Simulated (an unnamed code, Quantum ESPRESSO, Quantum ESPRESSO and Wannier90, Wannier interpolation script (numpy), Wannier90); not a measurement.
**Berry curvature and Hall response of FeCo**

Aim: the intrinsic anomalous Hall and Nernst conductivities of FeCo, and how far they are converged.

Method: PBE, plane waves, spinors with spin–orbit coupling; Wannier interpolation, in Quantum ESPRESSO and Wannier90.

### Step 1. Set-up

Symmetry: Pm-3m, No. 221, cubic system. Conventional cell: a = 2.857 Å, b = 2.857 Å, c = 2.857 Å, α = 90.00°, β = 90.00°, γ = 90.00°. Nearest to Fe lie 8 Co at 2.47 Å. Nearest to Co lie 8 Fe at 2.47 Å. Farther neighbours are not listed.

The cell is taken from the Crystallography Open Database. 

### Step 2. The state with spin–orbit coupling

Without spin–orbit coupling the anomalous Hall conductivity of a collinear magnet vanishes, so the run uses two-component states. It also sets the energy scale for the windows of the Wannier step. With the coupling on, the direction of the moments lowers the symmetry and decides which components may be finite.

Starting order: parallel moments, majority spin along (0.58, 0.58, 0.58).

The input, scf.in:

```
&control
  calculation = 'scf', prefix = 'w', outdir = './tmp', pseudo_dir = './pseudo'
/
&system
  ibrav = 0, nat = 2, ntyp = 2
  ecutwfc = 82
  occupations = 'smearing', smearing = 'fd', degauss = 0.003675
  nbnd = 55
  noncolin = .true., lspinorb = .true.
  starting_magnetization(1) = 0.262, angle1(1) = 54.7356, angle2(1) = 45.0000
  starting_magnetization(2) = 0.159, angle1(2) = 54.7356, angle2(2) = 45.0000
/
&electrons
  conv_thr = 1e-09, mixing_beta = 0.4, mixing_mode = 'plain', electron_maxstep = 100
/
CELL_PARAMETERS angstrom
 2.85700000 0.00000000 0.00000000
 0.00000000 2.85700000 0.00000000
 0.00000000 0.00000000 2.85700000
ATOMIC_SPECIES
 Fe 1.0 Fe.upf
 Co 1.0 Co.upf
ATOMIC_POSITIONS crystal
 Fe 0.50000000 0.50000000 0.50000000
 Co 0.00000000 0.00000000 0.00000000
K_POINTS automatic
 7 7 7 0 0 0
```

Launch:

```sh
$ OMP_NUM_THREADS=1 mpirun -n 4 pw.x -nk 4 -in scf.in > scf.out
```

The program printed:

```text
[excerpt: banner, timings and solver notes left out]
Program PWSCF v.7.5 starts
     bravais-lattice index     =            0
     lattice parameter (alat)  =       5.3989  a.u.
     unit-cell volume          =     157.3719 (a.u.)^3
     number of atoms/cell      =            2
     number of atomic types    =            2
     number of electrons       =        33.00
     number of Kohn-Sham states=           55
     kinetic-energy cutoff     =      82.0000  Ry
     charge density cutoff     =     328.0000  Ry
     scf convergence threshold =      1.0E-09
     mixing beta               =       0.4000
     number of iterations used =            8  plain     mixing
     Exchange-correlation= PBE
                           (   1   4   3   4   0   0   0)
     Noncollinear calculation with spin-orbit
     celldm(1)=   5.398948  celldm(2)=   0.000000  celldm(3)=   0.000000
     celldm(4)=   0.000000  celldm(5)=   0.000000  celldm(6)=   0.000000
     crystal axes: (cart. coord. in units of alat)
               a(1) = (   1.000000   0.000000   0.000000 )
               a(2) = (   0.000000   1.000000   0.000000 )
               a(3) = (   0.000000   0.000000   1.000000 )
     reciprocal axes: (cart. coord. in units 2 pi/alat)
               b(1) = (  1.000000  0.000000  0.000000 )
               b(2) = (  0.000000  1.000000  0.000000 )
               b(3) = (  0.000000  0.000000  1.000000 )
     PseudoPot. # 1 for Fe read from file:
     ./pseudo/Fe.upf
     Pseudo is Norm-conserving + core correction, Zval = 16.0
     Generated using ONCVPSP code by D. R. Hamann
     PseudoPot. # 2 for Co read from file:
     ./pseudo/Co.upf
     Pseudo is Norm-conserving + core correction, Zval = 17.0
     Generated using ONCVPSP code by D. R. Hamann
     atomic species   valence    mass     pseudopotential
     Fe               16.00     1.00000     Fe( 1.00)
     Co               17.00     1.00000     Co( 1.00)
     12 Sym. Ops., with inversion, found
   Cartesian axes
     site n.     atom                  positions (alat units)
         1        Fe     tau(   1) = (   0.5000000   0.5000000   0.5000000  )
         2        Co     tau(   2) = (   0.0000000   0.0000000   0.0000000  )
     number of k points=    44  Fermi-Dirac smearing, width (Ry)=  0.0037
                       cart. coord. in units 2pi/alat
        k(    1) = (   0.0000000   0.0000000   0.0000000), wk =   0.0029155
        k(    2) = (   0.0000000   0.0000000   0.1428571), wk =   0.0174927
[... cut ...]
    15.9150  15.9237  16.3370  16.3811  16.4012  16.4727  16.4928  16.5788
    19.0060  19.0389  19.5825  19.8921  20.7857  22.2024  22.3152  23.3922
    24.7684  25.9380  26.3587  27.2917  28.5777  29.2269  30.5593  31.1361
    31.3610  31.8689  33.3563  33.9002  46.5772  46.6353  47.6821
          k = 0.2857 0.4286-0.4286 (  1968 PWs)   bands (ev):
   -77.9391 -76.0248 -70.6022 -67.4555 -42.1674 -41.7075 -40.6801 -39.4721
   -39.0105 -38.6556 -37.4125 -36.9472 -36.2592 -33.8204 -33.3530 -32.9736
    13.5776  13.8804  14.1351  14.1983  15.0697  15.0887  15.1071  15.3117
    15.9095  15.9292  16.3367  16.3786  16.4073  16.4647  16.4982  16.5789
    19.0061  19.0378  19.5830  19.8920  20.7860  22.2024  22.3152  23.3920
    24.7684  25.9380  26.3587  27.2918  28.5777  29.2270  30.5602  31.1309
    31.3660  31.8682  33.3563  33.9002  46.5772  46.6355  47.6821
          k =-0.4286 0.4286 0.4286 (  1944 PWs)   bands (ev):
   -77.9381 -76.0238 -70.6006 -67.4538 -42.1696 -41.7096 -40.6824 -39.4744
   -39.0128 -38.6583 -37.4187 -36.9538 -36.2655 -33.8271 -33.3601 -32.9808
    13.9527  14.1281  14.1327  14.6056  14.6230  14.6416  15.5936  15.7745
    15.7832  15.9726  16.1862  16.1919  16.3928  16.3958  16.4397  16.4472
    19.0248  19.0262  19.9043  19.9056  22.7032  23.9458  24.6784  24.6951
    25.6726  25.6790  26.5940  27.3236  27.4730  27.4995  28.2868  28.3102
    28.7158  29.2836  30.3801  31.0287  51.3738  51.3818  51.4121
     the Fermi energy is    18.4146 ev
!    total energy              =    -556.69030471 Ry
     estimated scf accuracy    <          6.5E-10 Ry
     smearing contrib. (-TS)   =      -0.00072982 Ry
     internal energy E=F+TS    =    -556.68957489 Ry
     The total energy is F=E-TS. E is the sum of the following terms:
     one-electron contribution =    -238.00832697 Ry
     hartree contribution      =     140.18198806 Ry
     xc contribution           =     -91.64716655 Ry
     ewald contribution        =    -367.21606944 Ry
     total magnetization       =     2.63     2.63     2.63 Bohr mag/cell
     absolute magnetization    =     4.89 Bohr mag/cell
     convergence has been achieved in  12 iterations
     XML data file, charge density, pseudopotentials, collected wavefunctions
     Called by init_run:
     Called by electrons:
     Called by c_bands:
     Called by *egterg:
     Called by h_psi:
                                        0.00s GPU  (     455 calls)
     General routines
     Parallel routines
=------------------------------------------------------------------------------=
   JOB DONE.
=------------------------------------------------------------------------------=
=------------------------------------------------------------------------------=
   JOB DONE.
=------------------------------------------------------------------------------=
```

The job ended after 37 s (4 MPI ranks of Arm Neoverse V1, shared host).

This step gave:

```
Fermi energy           : 18.41 eV
magnetization          : 2.63, 2.63, 2.63 μB
absolute magnetization : 4.89 μB
```

Spin moment in the sphere by atom:

```csv
atom,x (μB),y (μB),z (μB),size
Fe1,1.66,1.66,1.66,2.87
Co2,1.05,1.05,1.05,1.82
```

The run ends ferromagnetic, in the typed pattern.

### Step 3. Reference path

A path that lies mostly off the mesh serves as the test of the interpolation.

The input, bands.in:

```
&control
  calculation = 'bands', prefix = 'w', outdir = './tmp', pseudo_dir = './pseudo', verbosity = 'low'
/
&system
  ibrav = 0, nat = 2, ntyp = 2
  ecutwfc = 82
  occupations = 'smearing', smearing = 'fd', degauss = 0.003675
  nbnd = 55
  noncolin = .true., lspinorb = .true.
  starting_magnetization(1) = 0.262, angle1(1) = 54.7356, angle2(1) = 45.0000
  starting_magnetization(2) = 0.159, angle1(2) = 54.7356, angle2(2) = 45.0000
/
&electrons
  conv_thr = 1e-09, mixing_beta = 0.4, mixing_mode = 'plain', electron_maxstep = 100, diago_full_acc = .true.
/
CELL_PARAMETERS angstrom
 2.85700000 0.00000000 0.00000000
 0.00000000 2.85700000 0.00000000
 0.00000000 0.00000000 2.85700000
ATOMIC_SPECIES
 Fe 1.0 Fe.upf
 Co 1.0 Co.upf
ATOMIC_POSITIONS crystal
 Fe 0.50000000 0.50000000 0.50000000
 Co 0.00000000 0.00000000 0.00000000
K_POINTS crystal_b
6
 0.00000000 0.00000000 0.00000000 10
 0.00000000 0.50000000 0.00000000 10
 0.50000000 0.50000000 0.00000000 10
 0.00000000 0.00000000 0.00000000 10
 0.50000000 0.50000000 0.50000000 10
 0.00000000 0.50000000 0.00000000 10
```

Launch:

```sh
$ OMP_NUM_THREADS=1 mpirun -n 4 pw.x -nk 4 -in bands.in > bands.out
```

The program printed:

```text
[excerpt: banner, timings and solver notes left out]
[banner, memory and clock lines left out]
     bravais-lattice index     =            0
     lattice parameter (alat)  =       5.3989  a.u.
     unit-cell volume          =     157.3719 (a.u.)^3
     number of atoms/cell      =            2
     number of atomic types    =            2
     number of electrons       =        33.00
     number of Kohn-Sham states=           55
     kinetic-energy cutoff     =      82.0000  Ry
     charge density cutoff     =     328.0000  Ry
     Exchange-correlation= PBE
[...]
-77.9428 -76.0289 -70.6094 -67.4636 -42.1529 -41.6922 -40.6626 -39.4547
   -38.9925 -38.6362 -37.3943 -36.9269 -36.2363 -33.7980 -33.3283 -32.9458
    12.9861  13.0793  13.4835  13.6359  14.4563  14.6426  15.3885  15.4255
    15.7304  15.7742  16.0918  16.3656  16.7429  17.2271  17.2951  17.2970
    17.4159  17.5482  18.0395  18.1332  18.1650  19.1316  19.5477  20.5073
    33.9947  34.0866  34.1477  34.2350  34.5755  34.6024  34.6661  34.7358
    34.8208  34.9487  34.9536  35.7497  36.7390  37.1087  37.2146
     XML data file, pseudopotentials, collected wavefunctions
                                        0.00s GPU  (     458 calls)
                                        0.00s GPU  (     458 calls)
```

Run time: 25 s. Hardware: 4 MPI ranks; 1.7 min of CPU time.

### Step 4. States on the Wannier mesh

This interface needs every point of a uniform mesh, without symmetry, and many empty states for the outer window.

The input, nscf.in:

```
&control
  calculation = 'nscf', prefix = 'w', outdir = './tmp', pseudo_dir = './pseudo', verbosity = 'low'
/
&system
  ibrav = 0, nat = 2, ntyp = 2
  ecutwfc = 82
  occupations = 'smearing', smearing = 'fd', degauss = 0.003675
  nbnd = 90
  noncolin = .true., lspinorb = .true.
  starting_magnetization(1) = 0.262, angle1(1) = 54.7356, angle2(1) = 45.0000
  starting_magnetization(2) = 0.159, angle1(2) = 54.7356, angle2(2) = 45.0000
  nosym = .true., noinv = .true.
/
&electrons
  conv_thr = 1e-09, mixing_beta = 0.4, mixing_mode = 'plain', electron_maxstep = 100, diago_full_acc = .true.
/
CELL_PARAMETERS angstrom
 2.85700000 0.00000000 0.00000000
 0.00000000 2.85700000 0.00000000
 0.00000000 0.00000000 2.85700000
ATOMIC_SPECIES
 Fe 1.0 Fe.upf
 Co 1.0 Co.upf
ATOMIC_POSITIONS crystal
 Fe 0.50000000 0.50000000 0.50000000
 Co 0.00000000 0.00000000 0.00000000
K_POINTS crystal
125
 0.0000000000 0.0000000000 0.0000000000 0.00800000
 0.0000000000 0.0000000000 0.2000000000 0.00800000
 0.0000000000 0.0000000000 0.4000000000 0.00800000
 ... (the rest of the uniform mesh)
```

Launch:

```sh
$ OMP_NUM_THREADS=1 mpirun -n 4 pw.x -nk 4 -in nscf.in > nscf.out
```

The program printed:

```text
[excerpt: banner, timings and solver notes left out]
[banner, memory and clock lines left out]
     bravais-lattice index     =            0
     lattice parameter (alat)  =       5.3989  a.u.
     unit-cell volume          =     157.3719 (a.u.)^3
     number of atoms/cell      =            2
     number of atomic types    =            2
     number of electrons       =        33.00
     number of Kohn-Sham states=           90
     kinetic-energy cutoff     =      82.0000  Ry
     charge density cutoff     =     328.0000  Ry
[...]
new r_m :   0.3572 (alat units)  1.9287 (a.u.) for type    2
     The potential is recalculated from file :
     ./tmp/w.save/charge-density
     Starting wfcs are   40 randomized atomic wfcs +   50 random wfcs
     Band Structure Calculation
     End of band structure calculation
     Number of k-points >= 100: set verbosity='high' to print the bands.
     the Fermi energy is    18.4035 ev
     (compare with:    18.4146 eV, computed in scf)
     XML data file, pseudopotentials, collected wavefunctions
                                        0.00s GPU  (    1162 calls)
                                        0.00s GPU  (    1162 calls)
```

Elapsed: 2.1 min, on 4 MPI ranks; 8.4 min of CPU time.

### Step 5. The interface to Wannier90

Overlaps between neighbouring points give spreads and the position operator; the spin matrices serve the spin current.

The input, pw2wan.in:

```
&inputpp
  outdir = './tmp', prefix = 'w', seedname = 'w'
  write_mmn = .true., write_amn = .true., write_spn = .true., spn_formatted = .true.
/
```

Launch:

```sh
$ OMP_NUM_THREADS=1 mpirun -n 4 pw2wannier90.x -in pw2wan.in > pw2wannier90.out
```

The program printed:

```text
[excerpt: banner, timings and solver notes left out]
[banner, memory and clock lines left out]
     Reading nscf_save data
     ./tmp/w.save/
     IMPORTANT: XC functional enforced from input :
     Exchange-correlation= PBE
                           (   1   4   3   4   0   0   0)
     Any further DFT definition will be discarded
     Please, verify this is what you really want
     Reading collected, re-writing distributed wavefunctions
      Spin CASE ( non-collinear )
  Wannier mode is: standalone
  -----------------
  *** Reading nnkp
  -----------------
[...]
0.500000    0.500000    0.500000  1  1  1    1.000000
[... cut ...]
  *** Compute  A projections
  Number of local k points =      125
  AMN calculated
  ---------------
  *** Compute  M
  ---------------
  Number of local k points =      125
  MMN calculated
  ------------------
  *** Compute  Spin
  ------------------
  Number of local k points =      125
  SPIN calculated
  *** Orbital terms are not computed
  *** SHC terms are not computed
  ----------------
  *** Write bands
  ----------------
  *** Plot info is not printed
  *** Parity info is not printed
  ------------
  *** Stop pp
  ------------
     Internal routines:
     Internal routines:
```

Run time: 37 s. Hardware: 4 MPI ranks.

### Step 6. Wannier90

The subspace is chosen for smoothness across the zone with the frozen states kept; with no localisation steps the functions are the projections of the trial orbitals on that subspace.

The input, w.win:

```
num_wann = 36
num_bands = 74
exclude_bands = 1-16
dis_win_max = 68.37
dis_froz_max = 21.41
dis_num_iter = 100
dis_conv_tol = 1e-7
dis_mix_ratio = 0.8
num_iter = 0
conv_tol = 1e-6
conv_window = 4
num_print_cycles = 50
guiding_centres = true
spinors = true
spn_formatted = true
write_u_matrices = true
begin projections
f=0.500000,0.500000,0.500000:s;p;d
f=0.000000,0.000000,0.000000:s;p;d
end projections
begin unit_cell_cart
ang
 2.85700000 0.00000000 0.00000000
 0.00000000 2.85700000 0.00000000
 0.00000000 0.00000000 2.85700000
end unit_cell_cart
begin atoms_frac
Fe 0.50000000 0.50000000 0.50000000
Co 0.00000000 0.00000000 0.00000000
end atoms_frac
mp_grid = 5 5 5
begin kpoints
 0.0000000000 0.0000000000 0.0000000000
 0.0000000000 0.0000000000 0.2000000000
 0.0000000000 0.0000000000 0.4000000000
 ... (the rest of the uniform mesh)
end kpoints
```

Launch:

```sh
$ OMP_NUM_THREADS=1 mpirun -n 4 wannier90.x w > wannier90.out
```

The program printed:

```text
[excerpt: banners, tables of k-points and intermediate centres left out]
                                    SYSTEM
                                    ------
                              Lattice Vectors (Ang)
                    a_1     2.857000   0.000000   0.000000
                    a_2     0.000000   2.857000   0.000000
                    a_3     0.000000   0.000000   2.857000
                   Unit Cell Volume:      23.32012  (Ang^3)
                        Reciprocal-Space Vectors (Ang^-1)
                    b_1     2.199225   0.000000   0.000000
                    b_2     0.000000   2.199225   0.000000
                    b_3     0.000000   0.000000   2.199225
 *----------------------------------------------------------------------------*
 |   Site       Fractional Coordinate          Cartesian Coordinate (Ang)     |
 +----------------------------------------------------------------------------+
 | fe   1   0.50000   0.50000   0.50000   |    1.42850   1.42850   1.42850    |
 | co   1   0.00000   0.00000   0.00000   |    0.00000   0.00000   0.00000    |
 *----------------------------------------------------------------------------*
                                ------------
                                K-POINT GRID
                                ------------
             Grid size =  5 x  5 x  5      Total points =  125
 *---------------------------------- MAIN ------------------------------------*
 |  Number of Wannier Functions               :                36             |
 |  Number of Objective Wannier Functions     :                36             |
 |  Number of input Bloch states              :                74             |
[... cut ...]
  WF centre and spread    4  (  1.428500,  1.428500,  1.428500 )     1.62125094
  WF centre and spread    5  (  1.428500,  1.428500,  1.428500 )     1.59664468
  WF centre and spread    6  (  1.428500,  1.428500,  1.428500 )     1.62123371
  WF centre and spread    7  (  1.428500,  1.428500,  1.428500 )     1.59664468
  WF centre and spread    8  (  1.428500,  1.428500,  1.428500 )     1.62123371
  WF centre and spread    9  (  1.428500,  1.428500,  1.428500 )     0.52353267
  WF centre and spread   10  (  1.428500,  1.428500,  1.428500 )     0.56128095
  WF centre and spread   11  (  1.428500,  1.428500,  1.428500 )     0.52427709
  WF centre and spread   12  (  1.428500,  1.428500,  1.428500 )     0.54717157
  WF centre and spread   13  (  1.428500,  1.428500,  1.428500 )     0.52427709
  WF centre and spread   14  (  1.428500,  1.428500,  1.428500 )     0.54717157
  WF centre and spread   15  (  1.428500,  1.428500,  1.428500 )     0.52352566
  WF centre and spread   16  (  1.428500,  1.428500,  1.428500 )     0.56128794
  WF centre and spread   17  (  1.428500,  1.428500,  1.428500 )     0.52427587
  WF centre and spread   18  (  1.428500,  1.428500,  1.428500 )     0.54717278
  WF centre and spread   19  (  0.000000,  0.000000, -0.000000 )     1.61138319
  WF centre and spread   20  (  0.000000,  0.000000, -0.000000 )     1.61989132
  WF centre and spread   21  (  0.000000, -0.000000,  0.000000 )     1.54799844
  WF centre and spread   22  ( -0.000000,  0.000000,  0.000000 )     1.56071721
  WF centre and spread   23  (  0.000000,  0.000000,  0.000000 )     1.54803731
  WF centre and spread   24  (  0.000000, -0.000000, -0.000000 )     1.56067837
  WF centre and spread   25  ( -0.000000, -0.000000, -0.000000 )     1.54803731
  WF centre and spread   26  ( -0.000000, -0.000000, -0.000000 )     1.56067837
  WF centre and spread   27  (  0.000000,  0.000000,  0.000000 )     0.49373140
  WF centre and spread   28  ( -0.000000, -0.000000,  0.000000 )     0.51726210
  WF centre and spread   29  (  0.000000,  0.000000, -0.000000 )     0.50770534
  WF centre and spread   30  (  0.000000, -0.000000, -0.000000 )     0.51868069
  WF centre and spread   31  ( -0.000000,  0.000000, -0.000000 )     0.50770534
  WF centre and spread   32  (  0.000000,  0.000000,  0.000000 )     0.51868069
  WF centre and spread   33  (  0.000000, -0.000000, -0.000000 )     0.49373278
  WF centre and spread   34  (  0.000000,  0.000000,  0.000000 )     0.51726072
  WF centre and spread   35  ( -0.000000,  0.000000, -0.000000 )     0.50770662
  WF centre and spread   36  ( -0.000000,  0.000000,  0.000000 )     0.51867941
  Sum of centres and spreads ( 25.713000, 25.713000, 25.713000 )    36.04904452
         Spreads (Ang^2)       Omega I      =    19.668076856
        ================       Omega D      =     0.000003084
                               Omega OD     =    16.380964576
    Final Spread (Ang^2)       Omega Total  =    36.049044517
 Writing checkpoint file w.chk... done
 *---------------------------------------------------------------------------*
 |                               PLOTTING                                    |
 *---------------------------------------------------------------------------*
 *===========================================================================*
 *===========================================================================*
 All done: wannier90 exiting
```

Numbers from this step:

* gauge-invariant spread: 19.67 Å²
* diagonal spread: 3.08e-6 Å²
* off-diagonal spread: 16.38 Å²
* total spread: 36.05 Å²

(Part 1 of 3 ends here.)

[Logs and program files are shortened in this print: banners, set-up blocks, solver, clock and traceback lines can be left out without a mark of their own.]

[Logs are printed without paths, hosts, clocks, repeated set-up lines and the standing remarks that a program may print on its own settings, such as how far it seeks lower states.]

[Hosts, paths, dates, database ids (printed as entryN), source tags and the programs' standing remarks are cut or masked in the printed files.]

[Where a cell is said to come from a database of computed structures, the database is the Materials Project.]

[Lattice constants of own cells that a recipe calls measured were typed without a cited source.]
